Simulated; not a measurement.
Consider KAgF3 (Cmmm).

It takes space group Cmmm (No. 65, orthorhombic). Conventional cell: a = 6.186 Å, b = 6.270 Å, c = 4.150 Å, α = 90.00°, β = 90.00°, γ = 90.00°. Nearest to K lie 12 F at 3.03 to 3.13 Å. Nearest to Ag lie 6 F at 2.08 to 2.20 Å. Nearest to F lie 2 Ag at 2.20 Å and 4 K at 3.03 Å. Nearest to F lie 2 Ag at 2.08 Å and 4 K at 3.09 to 3.13 Å. Farther neighbours and most contacts between anions are not listed.

```
K Ag F
1.0
     0.00000    0.02970   -4.40386
     0.00000   -4.40386    0.02970
    -4.15000    0.00000    0.00000
K Ag F
1 1 3
Direct
  0.00000 0.00000 0.50000
  0.50000 0.50000 0.00000
  0.50000 0.00000 0.00000
  0.00000 0.50000 0.00000
  0.50000 0.50000 0.50000
```

The cell and positions come from the Crystallography Open Database and are kept as given unless a step says otherwise. The program's search for lower electronic states was switched off, so nothing shows that the state found is the lowest. PAW set soft_2, made with PBE.

A constrained-RPA run (non-magnetic LDA; Ag d + anion p, bands v14 to v1, 4×4×4 mesh, medium accuracy) builds 14 functions on bands 8.0 eV wide, with 27.0 electrons in the window. The bare on-site interaction is 19.5 eV and the bare J 0.75 eV.

Q: Estimate U, U′ and J.

On the Ag d shell, U = 9.23 eV (47 % of the bare value), U′ = 8.04 eV, J = 0.59 eV.

The parent state is non-magnetic and the interaction static (zero frequency); U depends on the window and the orbitals, so it belongs to this model alone. A window that holds the anion p bands defines a model with explicit ligands; its U belongs to that model and is not the U of DFT+U.

The run (SCF and constrained RPA, LDA, KAgF3, 5 atoms, k-mesh 6×6×6, cutoff 420 eV, screening k-mesh 4×4×4) took 11 min on 4 threads of Arm Neoverse V2, shared host.

[Paths, hosts, dates, memory and timing lines, banners, echoed tables and standing remarks are left out of the program output.]

[Logs are printed without paths, hosts, clocks, repeated set-up lines and the standing remarks that a program may print on its own settings, such as how far it seeks lower states.]

[Runs of the session that timed out or met a known fault of the program may be left out.]

[Hosts, paths, dates, database ids (printed as entryN), source tags and the programs' standing remarks are cut or masked in the printed files.]
